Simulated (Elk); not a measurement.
# Magnetic state of NiS from several starts

Wanted: the moments of NiS and the energy of each order that was tried.

Method: PBE with U = 6.00 eV on Ni d; all-electron APW+lo, Dirac cores, scalar-relativistic bands, in Elk 11.2.3 (patched build).

### Step 1. The starting structure

It takes space group P6_3/mmc (No. 194, hexagonal). The conventional cell has a = 3.430 Å, b = 3.430 Å, c = 5.340 Å, α = 90.00°, β = 90.00°, γ = 120.00°. Nearest to Ni lie 6 S at 2.39 Å and 2 Ni at 2.67 Å. Nearest to S lie 6 Ni at 2.39 Å. Farther neighbours and most contacts between anions are not listed.

### Step 2. Order 1, typed as ferro ++

The parallel start comes first: it fits the smallest cell, keeps the most symmetry and shows whether parallel moments form. A Hubbard U of customary size acts on the open shell; it was not fitted to this crystal.

Moments are seeded by fields in the spheres (the last three columns under atoms), set against the wanted direction and reduced each loop.

Contents of elk.in:

```
tasks
  0

xctype
  20

rgkmax
  7.0

nempty
  12

swidth
  0.001837

reducebf
  0.6

epsengy
  1e-05

maxscl
  100

lmaxi
  3

lmaxo
  10

lmaxapw
  10

spinpol
  .true.

sppath
  './'

avec
  6.48176060747 0.00000000000 0.00000000000
  -3.24088030373 5.61336934735 0.00000000000
  0.00000000000 0.00000000000 10.09113750550

atoms
  2
  'Ni.in'
  2
  0.0000000000 0.0000000000 0.0000000000   0.000000 0.000000 -0.200000
  0.0000000000 0.0000000000 0.5000000000   0.000000 0.000000 -0.200000
  'S.in'
  2
  0.3333333333 0.6666666667 0.2500000000   0.000000 0.000000 0.000000
  0.6666666667 0.3333333333 0.7500000000   0.000000 0.000000 0.000000

ngridk
  8 8 4

dft+u
  1 1
  1 2 0.220496 0.000000
```

Run with:

```bash
> OMP_NUM_THREADS=4 elk
```

Numbers of over 12 decimals in the logs are rounded to 6 here.

The log of the run:

```text
Warning(gndstate): core states of species 1 leak from the muffin-tin :   0.4042744954E-03
Warning(gndstate): core states of species 2 leak from the muffin-tin :   0.1104222794E-03

--- INFO.OUT ---
┌─────────────────────────┐
│ Elk code version 11.2.3 │
└─────────────────────────┘

All units are atomic (Hartree, Bohr, etc.)

┌─────────────────────────────────────────────────┐
│ Ground-state run starting from atomic densities │
└─────────────────────────────────────────────────┘

Lattice vectors :
   6.481760607       0.000000000       0.000000000
  -3.240880304       5.613369347       0.000000000
   0.000000000       0.000000000       10.09113751

Reciprocal lattice vectors :
  0.9693639873      0.5596625590      -0.000000000
   0.000000000       1.119325118       0.000000000
   0.000000000      -0.000000000      0.6226439094

Unit cell volume      :    367.1611572
Brillouin zone volume :   0.6755894751

Muffin-tin inner radius fraction :   0.1000000000E-01

Nuclei treated as point charges

Species : 1 (Ni)
 parameters loaded from : Ni.in
 name : nickel
 nuclear charge    :   -28.00000000
 electronic charge :    28.00000000
 atomic mass :    106991.5231
 muffin-tin radius :    2.328618783
 number of radial points in muffin-tin :    993
 inner part over the whole radius :   0.9876199787E-02
 number on inner part of muffin-tin    :    700
 approximate nuclear radius :   0.7325707712E-04
 number of mesh points to nuclear radius :    335
 atomic positions (lattice), magnetic fields (Cartesian) :
  1 :   0.00000000  0.00000000  0.00000000    0.00000000  0.00000000 -0.20000000
  2 :   0.00000000  0.00000000  0.50000000    0.00000000  0.00000000 -0.20000000

Species : 2 (S)
 parameters loaded from : S.in
 name : sulphur
 nuclear charge    :   -16.00000000
 electronic charge :    16.00000000
 atomic mass :    58450.91931
 muffin-tin radius :    2.134567217
 number of radial points in muffin-tin :    793
 inner part over the whole radius :   0.9981084976E-02
 number on inner part of muffin-tin    :    554
 approximate nuclear radius :   0.6195814986E-04
 number of mesh points to nuclear radius :    251
 atomic positions (lattice), magnetic fields (Cartesian) :
  1 :   0.33333333 -0.33333333  0.25000000    0.00000000  0.00000000  0.00000000
  2 :  -0.33333333  0.33333333 -0.25000000    0.00000000  0.00000000  0.00000000

Total number of atoms per unit cell :    4
Total muffin-tin volume :    187.2619460
 ratio of muffin-tin to unit cell volume :   0.5100265710

Spin treatment :
 spin-polarised
 global magnetic field (Cartesian) :    0.000000000       0.000000000       0.000000000
 collinear magnetisation in z-direction

Number of Bravais lattice symmetries :   24
Number of crystal symmetries         :   24
Crystal has inversion symmetry
Real symmetric eigensolver will be used

k-point grid :      8     8     4
k-point offset :    0.000000000       0.000000000       0.000000000
k-point set is reduced with full crystal symmetry group
Total number of k-points :       30

Muffin-tin radius times maximum |G+k| :    7.000000000
 using average radius
Maximum |G+k| for APW functions       :    3.136772700
Maximum (1/2)|G+k|²                   :    4.919671486
Maximum |G| for potential and density :    12.00000000
Constant for pseudocharge density :    7
 order of it for each species :   14  14
 order of it for pair densities of each species (exact exchange by exxq0 0: 18) :   11   8
Radial integration step length :    1

G-vector grid sizes :     25    25    40
Number of G-vectors :    10707

Maximum angular momentum used for
 APW functions            :   10
 outer part of muffin-tin :   10
 inner part of muffin-tin :    3

Total nuclear charge    :   -88.00000000
Total core charge       :    44.00000000
Total valence charge    :    44.00000000
Total excess charge     :    0.000000000
Total electronic charge :    88.00000000

Effective Wigner radius, rₛ :   0.9986848986

Number of empty states         :     48
Total number of valence states :    142
Total number of core states    :     44

Third-order local-orbitals added for an l without core states : T
Total number of local-orbitals :     54

Exchange-correlation functional :     20     0     0
 Perdew-Burke-Ernzerhof, Phys. Rev. Lett. 77, 3865 (1996)
 gradient requirement :    1
 generalised gradient approximation (GGA)

DFT+U calculation
 fully localised limit (FLL)
 see Phys. Rev. B 52, R5467 (1995)
 species : 1 (Ni), l = 2, U =   0.22049600, J =   0.00000000

Smearing type :    3
 Fermi-Dirac
Smearing width :   0.1837000000E-02
Effective electronic temperature (K) :    580.0787206

Mixing type :    3
 Broyden mixing, J. Phys. A: Math. Gen. 17, L317 (1984)

Kohn-Sham potential initialised from atomic data

┌──────────────────────────────┐
│ Self-consistent loop started │
└──────────────────────────────┘

┌─────────────────┐
│ Loop number : 1 │
└─────────────────┘

Energies :
 Fermi                       :     0.138041
 sum of occupied eigenvalues :     -2205.3735139729
 electron kinetic            :      3896.8556943075
 core electron kinetic       :      3548.6763590827
 Coulomb                     :     -7558.6120972193
 Coulomb potential           :     -5847.0492263783
 nuclear-nuclear             :     -629.62171802865
 electron-nuclear            :     -8029.8498114944
 Hartree                     :      1100.8594323037
 Madelung                    :     -4635.0874840302
 xc potential                :     -255.05033017073
 xc effective B-field        :    -0.54775438327112E-01
 external B-field            :      0.000000
 exchange                    :     -175.10504662473
 correlation                 :     -3.973450
 DFT+U                       :      1.628372
 electron entropic           :    -0.11741853621188E-02
 total energy                :     -3839.2077024574
 (external B-field energy excluded from total)

Density of states at Fermi energy :    109.5229048
 (states/Hartree/unit cell)

Estimated indirect band gap :   0.2163333681E-03
 from k-point 27 to k-point 28
Estimated direct band gap   :   0.1381785943E-02
 at k-point 20

Charges :
 core                        :    44.00000000
 valence                     :    44.00000000
 interstitial                :    4.958040942
 muffin-tins (core leakage)
  species : 1 (Ni)
   atom 1                    :    27.33811589     (  0.3960004880E-03)
   atom 2                    :    27.33811589     (  0.3960004880E-03)
  species : 2 (S)
   atom 1                    :    14.18286364     (  0.1092166737E-03)
   atom 2                    :    14.18286364     (  0.1092166737E-03)
 total in muffin-tins        :    83.04195906
 total calculated charge     :    87.99899060
 total charge                :    88.00000000
 error                       :   0.1009400112E-02

Moments :
 interstitial                :  -0.1354882450E-01
 muffin-tins
  species : 1 (Ni)
   atom 1                    :    1.010411630
   atom 2                    :    1.010411630
  species : 2 (S)
   atom 1                    :   0.1209100017
   atom 2                    :   0.1209100017
 total in muffin-tins        :    2.262643264
 total moment                :    2.249094439

┌─────────────────┐
│ Loop number : 2 │
└─────────────────┘

Energies :
 Fermi                       :     0.117721
 sum of occupied eigenvalues :     -2206.5769521945
 electron kinetic            :      3899.3310085877
 core electron kinetic       :      3547.8804848823
 Coulomb                     :     -7563.1400667045
 Coulomb potential           :     -5840.8990968405
 nuclear-nuclear             :     -629.62171802865
 electron-nuclear            :     -8045.0955444090
 Hartree                     :      1111.5771957332
 Madelung                    :     -4642.6905182843
 xc potential                :     -264.88582480624
 xc effective B-field        :    -0.56415383492271E-01
 external B-field            :      0.000000
 exchange                    :     -175.66023370226
 correlation                 :     -3.977100
 DFT+U                       :      1.735208
 electron entropic           :    -0.11098325363352E-02
 total energy                :     -3841.7122940219
 (external B-field energy excluded from total)

Density of states at Fermi energy :    109.8059952
 (states/Hartree/unit cell)

Estimated indirect band gap :   0.1599326719E-03
 from k-point 7 to k-point 28
Estimated direct band gap   :   0.1436887122E-02
 at k-point 28

Charges :
 core                        :    44.00000000
 valence                     :    44.00000000
 interstitial                :    4.756306265
 muffin-tins (core leakage)
  species : 1 (Ni)
   atom 1                    :    27.56695029     (  0.3968220386E-03)
   atom 2                    :    27.56695029     (  0.3968220386E-03)
  species : 2 (S)
   atom 1                    :    14.05489658     (  0.1091617913E-03)
   atom 2                    :    14.05489658     (  0.1091617913E-03)
 total in muffin-tins        :    83.24369373
 total calculated charge     :    87.99898862
 total charge                :    88.00000000
 error                       :   0.1011382042E-02

Moments :
 interstitial                :   0.2566106190E-01
 muffin-tins
  species : 1 (Ni)
   atom 1                    :   0.9471672709
   atom 2                    :   0.9471672709
  species : 2 (S)
   atom 1                    :   0.1214841582
   atom 2                    :   0.1214841582
 total in muffin-tins        :    2.137302858
 total moment                :    2.162963920

RMS change in Kohn-Sham potential (target) :    3.394325201     (  0.1000000000E-05)
Absolute change in total energy (target)   :    2.504591565     (  0.1000000000E-04)

[... loops 3 to 24 left out ...]

┌──────────────────┐
│ Loop number : 25 │
└──────────────────┘

Energies :
 Fermi                       :     0.293610
 sum of occupied eigenvalues :     -2193.0288505291
 electron kinetic            :      3891.3599027680
 core electron kinetic       :      3548.1463350829
 Coulomb                     :     -7554.1759006764
 Coulomb potential           :     -5852.5479019637
 nuclear-nuclear             :     -629.62171802865
 electron-nuclear            :     -8015.3374850807
 Hartree                     :      1090.7833024329
 Madelung                    :     -4627.9019496945
 xc potential                :     -231.65090079778
 xc effective B-field        :    -0.189951
 external B-field            :      0.000000
 exchange                    :     -174.75742475602
 correlation                 :     -3.954502
 DFT+U                       :      1.658400
 electron entropic           :    -0.24918020318769E-04
 total energy                :     -3839.8695502885
 (external B-field energy excluded from total)

Density of states at Fermi energy :    1.438879249
 (states/Hartree/unit cell)

Estimated indirect band gap :   0.1184354143E-01
 from k-point 5 to k-point 1
Estimated direct band gap   :   0.1770061534E-01
 at k-point 2

Charges :
 core                        :    44.00000000
 valence                     :    44.00000000
 interstitial                :    5.052221795
 muffin-tins (core leakage)
  species : 1 (Ni)
   atom 1                    :    26.98892357     (  0.4042744182E-03)
   atom 2                    :    26.98892357     (  0.4042744182E-03)
  species : 2 (S)
   atom 1                    :    14.48496554     (  0.1104222824E-03)
   atom 2                    :    14.48496554     (  0.1104222824E-03)
 total in muffin-tins        :    82.94777820
 total calculated charge     :    87.99897413
 total charge                :    88.00000000
 error                       :   0.1025871753E-02

Moments :
 interstitial                :   0.1805121037
 muffin-tins
  species : 1 (Ni)
   atom 1                    :    1.638981576
   atom 2                    :    1.638981576
  species : 2 (S)
   atom 1                    :   0.2694104170
   atom 2                    :   0.2694104170
 total in muffin-tins        :    3.816783986
 total moment                :    3.997296090

RMS change in Kohn-Sham potential (target) :   0.3049766497E-06 (  0.1000000000E-05)
Absolute change in total energy (target)   :   0.3224849024E-05 (  0.1000000000E-04)

Convergence targets achieved

┌──────────────────┐
│ Loop number : 26 │
└──────────────────┘

Energies :
 Fermi                       :     0.293610
 sum of occupied eigenvalues :     -2193.0288424651
 electron kinetic            :      3891.3599022908
 core electron kinetic       :      3548.1463427986
 Coulomb                     :     -7554.1758891097
 Coulomb potential           :     -5852.5479199326
 nuclear-nuclear             :     -629.62171802865
 electron-nuclear            :     -8015.3374444076
 Hartree                     :      1090.7832733265
 Madelung                    :     -4627.9019291434
 xc potential                :     -231.65087411261
 xc effective B-field        :    -0.189951
 external B-field            :      0.000000
 exchange                    :     -174.75742342856
 correlation                 :     -3.954502
 DFT+U                       :      1.658399
 electron entropic           :    -0.24921989160119E-04
 total energy                :     -3839.8695379324
 (external B-field energy excluded from total)

Density of states at Fermi energy :    1.439181942
 (states/Hartree/unit cell)

Estimated indirect band gap :   0.1184247909E-01
 from k-point 5 to k-point 1
Estimated direct band gap   :   0.1770010747E-01
 at k-point 2

Charges :
 core                        :    44.00000000
 valence                     :    44.00000000
 interstitial                :    5.052222043
 muffin-tins (core leakage)
  species : 1 (Ni)
   atom 1                    :    26.98892257     (  0.4042744954E-03)
   atom 2                    :    26.98892257     (  0.4042744954E-03)
  species : 2 (S)
   atom 1                    :    14.48496641     (  0.1104222794E-03)
   atom 2                    :    14.48496641     (  0.1104222794E-03)
 total in muffin-tins        :    82.94777796
 total calculated charge     :    87.99897413
 total charge                :    88.00000000
 error                       :   0.1025871894E-02

Moments :
 interstitial                :   0.1805126353
 muffin-tins
  species : 1 (Ni)
   atom 1                    :    1.638981918
   atom 2                    :    1.638981918
  species : 2 (S)
   atom 1                    :   0.2694095152
   atom 2                    :   0.2694095152
 total in muffin-tins        :    3.816782867
 total moment                :    3.997295502

┌──────────────────────────────┐
│ Self-consistent loop stopped │
└──────────────────────────────┘

Warning : core states of species 1 leak from the muffin-tin :   0.4042744954E-03

Warning : core states of species 2 leak from the muffin-tin :   0.1104222794E-03

Wrote STATE.OUT
```

Wall time 21 min (4 threads of Intel Xeon at 2.50GHz (Skylake/Cascade Lake), shared host); peak memory 0.58 GiB; 79 min of CPU time.

Spin moment in the muffin-tin sphere by atom:

```
atom  spin moment in the muffin-tin sphere (μB)
 Ni1                                       1.64
 Ni2                                       1.64
  S3                                       0.27
  S4                                       0.27
```

Numbers from this step:

```yaml
density_of_states_at_the_fermi_level: 0.05289 states/eV/cell
moment_between_the_spheres: 0.1805 μB
magnetization: 3.997 μB
final_state: ferromagnetic
```

After 26 cycles the largest moment stands at 1.64 μB.

(Continued in part 2 of 2.)

[Logs and program files are shortened in this print: banners, set-up blocks, solver, clock and traceback lines can be left out without a mark of their own.]

[Logs are printed without paths, hosts, clocks, repeated set-up lines and the standing remarks that a program may print on its own settings, such as how far it seeks lower states.]

[Hosts, paths, dates, database ids (printed as entryN), source tags and the programs' standing remarks are cut or masked in the printed files.]

[Where a cell is said to come from a database of computed structures, the database is the Materials Project.]
